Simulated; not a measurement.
**Preparing AlClO (Pmmn) as a host crystal**

Aim: the runs on the perfect crystal AlClO (Pmmn) that a defect calculation needs first.

Calculated with an electronic-structure code; plane-wave PAW DFT, PBEsol; single point of the host's primitive cell on a dense mesh, in the first sound run; inputs show where later runs differ.

**1. The starting structure**

It takes space group Pmmn (No. 59, orthorhombic). Conventional cell: a = 3.139 Å, b = 3.638 Å, c = 8.287 Å, α = 90.00°, β = 90.00°, γ = 90.00°. Al has 4 O at 1.87 to 1.98 Å and 2 Cl at 2.30 Å nearest. Cl has 2 Al at 2.30 Å nearest. Nearest to O lie 4 Al at 1.87 to 1.98 Å. Farther neighbours and most contacts between anions are not listed.

**2. Primitive cell on a dense mesh**

A dense mesh gives the host's converged energy, against which the supercell's sampling is tested.

Contents of dense/input.yaml:

```yaml
crystal:
  lattice:
    - [3.1388512231, 0.0, 0.0]
    - [0.0, 3.6378670591, 0.0]
    - [0.0, 0.0, 8.2874769945]
  atoms:
    - { symbol: Al, position: [0.5, 0.0, 0.9007079656] }
    - { symbol: Al, position: [0.0, 0.5, 0.0992920344] }
    - { symbol: Cl, position: [0.0, 0.0, 0.6983615182] }
    - { symbol: Cl, position: [0.5, 0.5, 0.3016384818] }
    - { symbol: O, position: [0.5, 0.5, 0.9532312664] }
    - { symbol: O, position: [0.0, 0.0, 0.0467687336] }
basis:
  ecutwfc: 420
  xc_grid: 2
hamiltonian:
  xc: pbesol
kpoints:
  mp_grid: { grid: [9, 8, 4] }
scf:
  occupations: { method: fermi_dirac, width: 0.01 }
  max_iter: 80
```

Started as:

```console
dft run input.yaml --threads 4 --pin off --max-ram 7536MiB --backend cpu --events-out ev --progress --plain --runs-dir out
```

Numbers of over 12 decimals in the logs are rounded to 6 here.

What it wrote:

```text
Engine: dft, x86_64-unknown-linux-gnu
Pseudopotentials: kind: paw
Pseudopotential: Al, paw, valence charge 3, recommended cutoff 420 eV (normal), Al.paw
Pseudopotential: Cl, paw, valence charge 7, recommended cutoff 420 eV (normal), Cl.paw
Pseudopotential: O, paw, valence charge 6, recommended cutoff 420 eV (normal), O.paw
Functional definition: PBEsol
  exchange = pbesol_x
  correlation = pbesol_c
Crystal: 6 atoms, lattice volume = 94.632 Å³
Basis set: ecut = 420 eV, 1805 PW (Γ), exchange–correlation on 48×50×120 points (8 copies of the dense FFT grid, shifted against one another)
Bands: 22, of which v1, the nominal top of the filled ones, is band 16 counted from 1 (15 counted from 0)
Symmetry: 8 space group operations
Space group: Pmmn (ITA 59), of the structure as read, at distance tolerance 4.6e-5 Å
k-points: 75 of 288
Non-local potential: Al, projectors of the file, l = 0: 2, l = 1: 2, l = 2: 1
Non-local potential: Cl, projectors of the file, l = 0: 2, l = 1: 2, l = 2: 2
Non-local potential: O, projectors of the file, l = 0: 2, l = 1: 2, l = 2: 1
PAW form: soft (Blöchl's): semilocal exchange-correlation on the pseudo side does not see the compensation charge
PAW frozen core: Al, regenerated for the run's functional, and the local potential with it (the file was generated under x = pbe(κ = 0.804, μ = 0.219515), c = pbe(β = 0.066725))
PAW frozen core: Cl, regenerated for the run's functional, and the local potential with it (the file was generated under x = pbe(κ = 0.804, μ = 0.219515), c = pbe(β = 0.066725))
PAW frozen core: O, regenerated for the run's functional, and the local potential with it (the file was generated under x = pbe(κ = 0.804, μ = 0.219515), c = pbe(β = 0.066725))
PAW one-centre angular grid: Al, 110 points (default); XC on 64 Gauss nodes
PAW one-centre angular grid: Cl, 110 points (default); XC on 64 Gauss nodes
PAW one-centre angular grid: O, 110 points (default); XC on 64 Gauss nodes
Initial density: superposition of atomic densities (neutral atoms: chi_scale 0, normalization atom), corrected by the library's trained network
Initial wavefunctions: pseudopotential atomic-orbital guess
Functional: x = pbesol(κ = 0.804, μ = 0.123457), c = pbesol(β = 0.046)
SCF iter   1: F=—  HF=-4301.719943 eV  |F-HF|=—  |Δ(HF+E_count)|=         —  Δρ=9.32e-3  dr2=7.02e-2  ethr=1.77e-3  ⟨swp⟩=7.5  Hψ=9983  notcnv=0
preconditioner: auto → Resta (q_TF=auto, 2.277 Å⁻¹)  ε∞=3.2  [insulator: Δε(μ)=5.620 eV  Ē_g=14.453 eV  σ=0.010 eV  W_gap=1.00  n_scr=18 (ndim 8)  ℏωp=21.6 eV  f_vac=0.109  D(μ)=0.00/eV (n_scr^D=0)  ε∞_Penn≈3.2]
SCF iter   2: F=—  HF=-4301.699980 eV  |F-HF|=—  |Δ(HF+E_count)|=   2.00e-2  Δρ=2.19e-3  dr2=4.06e-3  ethr=2.20e-4  ⟨swp⟩=2.1  Hψ=3640  notcnv=0  defer=124
SCF iter   3: F=—  HF=-4301.699458 eV  |F-HF|=—  |Δ(HF+E_count)|=   5.21e-4  Δρ=9.04e-4  dr2=5.71e-4  ethr=1.27e-5  ⟨swp⟩=2.7  Hψ=2739  notcnv=0  defer=49
automatic band count: iteration 3 solves 21 bands in place of 22: the levels show a gap, and the empty bands left out lie too high to hold charge; the band table lists the bands solved (type scf.n_extra_bands for more)
SCF iter   4: F=—  HF=-4301.699518 eV  |F-HF|=—  |Δ(HF+E_count)|=   5.97e-5  Δρ=2.88e-4  dr2=4.76e-5  ethr=1.78e-6  ⟨swp⟩=2.7  Hψ=2657  notcnv=0  defer=49
SCF iter   5: F=—  HF=-4301.699545 eV  |F-HF|=—  |Δ(HF+E_count)|=   2.70e-5  Δρ=3.41e-5  dr2=1.13e-6  ethr=1.49e-7  ⟨swp⟩=2.5  Hψ=2761  notcnv=0  defer=49
SCF iter   6: F=-4301.699547 eV  HF=-4301.699547 eV  |F-HF|=5.63e-8  |Δ(HF+E_count)|=   2.09e-6  Δρ=7.69e-6  dr2=9.32e-8  ethr=3.13e-10  ⟨swp⟩=3.0  Hψ=4117  notcnv=0
SCF 1 converged in 6 iterations: F = -4301.699547 eV  dr2 = 9.32e-8
  greatest PAW one-centre occupation: 0.907 electrons in one spin orbital (limit 2), on the Cl atom at site 3 (counted from 0), in its partial waves of l = 0
SCF converged after 6 iterations
Free energy (F): -4301.699547 eV
Harris-Foulkes:  -4301.699547 eV  (|F-HF|=5.63e-8)
Internal energy: -4301.699547 eV  (E = F + TS)
E sigma→0 (E₀):  -4301.699547 eV
Fermi energy:    5.913495 eV
--- Per-component energies (eV) ---
  E_band       = -86.879471
  E_kinetic    = 731.724629
  E_local      = -1992.559499  (includes V_loc(G=0)·N_el)
  E_nonlocal   = 172.546487
  E_hartree    = 784.589114
  E_xc         = -440.557666
  E_vxc        = -493.630333  (∫ρ·V_xc dr)
  E_paw        = -2498.516714  (= ΣΔE_a)
  E_vpaw       = -74.147891  (= ΣTr[D̂ρ^β])
  E_aug_tail   = 0.005165  (compensation charges beyond the density's cutoff)
  E_ewald      = -1059.196780
  E_core_change = 0.265718  (= ΣΔE_core)
  E_smearing   = -0.000000  (= −TS)
  E_closure    = -0.000000  (closes the sum)
  Σ components = -4301.699547   (vs F -4301.699547, Δ=0.00e0)
```

Wall time 6.8 s (4 threads of Intel Xeon Platinum 8488C (Sapphire Rapids), shared host); peak memory 0.56 GiB; 5.3 s of CPU time.

In the SCF lines HF is the Harris–Foulkes energy and dr2 the Hartree energy of the density residual, in eV; the loop may stop once dr2 is under the threshold and the program's other checks hold. Hψ counts applications of the Hamiltonian.

**3. Self-consistent run**

This step: plane-wave PAW DFT, PBEsol; single point of the defect-free supercell, a test of its k-points.

System of this step: AlClO (Pmmn). The cell holds 96 atoms: 32 Al, 32 Cl and 32 O. Its edges and angles: a = 9.610 Å, b = 9.610 Å, c = 16.575 Å, α = 90.0°, β = 90.0°, γ = 81.6°.

Contents of pristine.sampling/input.yaml:

```yaml
crystal:
  lattice:
    - [6.2777024463, 7.2757341181, 0.0]
    - [-6.2777024463, 7.2757341181, 0.0]
    - [0.0, 0.0, 16.574953989]
  atoms:
    - { symbol: Al, position: [0.125, 0.375, 0.4503539828] }
    - { symbol: Al, position: [0.375, 0.125, 0.4503539828] }
    - { symbol: Al, position: [0.125, 0.125, 0.0496460172] }
    - { symbol: Al, position: [0.375, 0.375, 0.0496460172] }
    - { symbol: Cl, position: [0.0, 0.0, 0.3491807591] }
    - { symbol: Cl, position: [0.25, 0.25, 0.3491807591] }
    - { symbol: Cl, position: [0.0, 0.25, 0.1508192409] }
    - { symbol: Cl, position: [0.25, 0.0, 0.1508192409] }
    - { symbol: O, position: [0.0, 0.25, 0.4766156332] }
    - { symbol: O, position: [0.25, 0.0, 0.4766156332] }
    - { symbol: O, position: [0.0, 0.0, 0.0233843668] }
    - { symbol: O, position: [0.25, 0.25, 0.0233843668] }
    - { symbol: Al, position: [0.125, 0.375, 0.9503539828] }
    - { symbol: Al, position: [0.375, 0.125, 0.9503539828] }
    - { symbol: Al, position: [0.125, 0.125, 0.5496460172] }
    - { symbol: Al, position: [0.375, 0.375, 0.5496460172] }
    - { symbol: Cl, position: [0.0, 0.0, 0.8491807591] }
    - { symbol: Cl, position: [0.25, 0.25, 0.8491807591] }
    - { symbol: Cl, position: [0.0, 0.25, 0.6508192409] }
    - { symbol: Cl, position: [0.25, 0.0, 0.6508192409] }
    - { symbol: O, position: [0.0, 0.25, 0.9766156332] }
    - { symbol: O, position: [0.25, 0.0, 0.9766156332] }
    - { symbol: O, position: [0.0, 0.0, 0.5233843668] }
    - { symbol: O, position: [0.25, 0.25, 0.5233843668] }
    - { symbol: Al, position: [0.125, 0.875, 0.4503539828] }
    - { symbol: Al, position: [0.375, 0.625, 0.4503539828] }
    - { symbol: Al, position: [0.125, 0.625, 0.0496460172] }
    - { symbol: Al, position: [0.375, 0.875, 0.0496460172] }
    - { symbol: Cl, position: [0.0, 0.5, 0.3491807591] }
    - { symbol: Cl, position: [0.25, 0.75, 0.3491807591] }
[... 60 atom lines left out ...]
    - { symbol: Cl, position: [0.5, 0.75, 0.6508192409] }
    - { symbol: Cl, position: [0.75, 0.5, 0.6508192409] }
    - { symbol: O, position: [0.5, 0.75, 0.9766156332] }
    - { symbol: O, position: [0.75, 0.5, 0.9766156332] }
    - { symbol: O, position: [0.5, 0.5, 0.5233843668] }
    - { symbol: O, position: [0.75, 0.75, 0.5233843668] }
basis:
  ecutwfc: 420
  xc_grid: 2
hamiltonian:
  xc: pbesol
kpoints:
  mp_grid: { grid: [1, 1, 1] }
scf:
  occupations: { method: fermi_dirac, width: 0.01 }
  max_iter: 80
```

What it wrote:

```text
[...]
Crystal: 96 atoms, lattice volume = 1514.119 Å³
Basis set: ecut = 420 eV, 29527 PW (Γ), exchange–correlation on 144×144×240 points (8 copies of the dense FFT grid, shifted against one another)
Bands: 352, of which v1, the nominal top of the filled ones, is band 256 counted from 1 (255 counted from 0)
Symmetry: 128 space group operations
[...]
k-points: 1
[...]
SCF iter   1: F=—  HF=-68827.189165 eV  |F-HF|=—  |Δ(HF+E_count)|=         —  Δρ=9.26e-3  dr2=1.10e0  ethr=1.77e-3  ⟨swp⟩=8.0  Hψ=1817  notcnv=0  defer=10
[...]
SCF iter   7: F=-68826.867001 eV  HF=-68826.867001 eV  |F-HF|=1.04e-7  |Δ(HF+E_count)|=   2.22e-6  Δρ=1.84e-6  dr2=6.12e-8  ethr=1.95e-10  ⟨swp⟩=3.0  Hψ=650  notcnv=0
SCF 1 converged in 7 iterations: F = -68826.867001 eV  dr2 = 6.12e-8
[...]
SCF converged after 7 iterations
Free energy (F): -68826.867001 eV
[...]
Internal energy: -68826.867001 eV  (E = F + TS)
E sigma→0 (E₀):  -68826.867001 eV
Fermi energy:    5.910329 eV
[...]
```

It took 5.4 s on 4 threads; peak memory 1.9 GiB; 19 s of CPU time.

This step gave:

```yaml
energy_over_dense_mesh: 0.003393 eV/atom
```

(Part 1 of 3 ends here.)

[Logs are printed without paths, hosts, clocks, repeated set-up lines and the standing remarks that a program may print on its own settings, such as how far it seeks lower states.]

[Hosts, paths, dates, database ids (printed as entryN), source tags and the programs' standing remarks are cut or masked in the printed files.]

[Runs of the host that timed out are not shown.]

[For some hosts the program warned that the k-mesh of the response run may be too coarse for force constants and the static dielectric constant; such warnings are not always shown.]
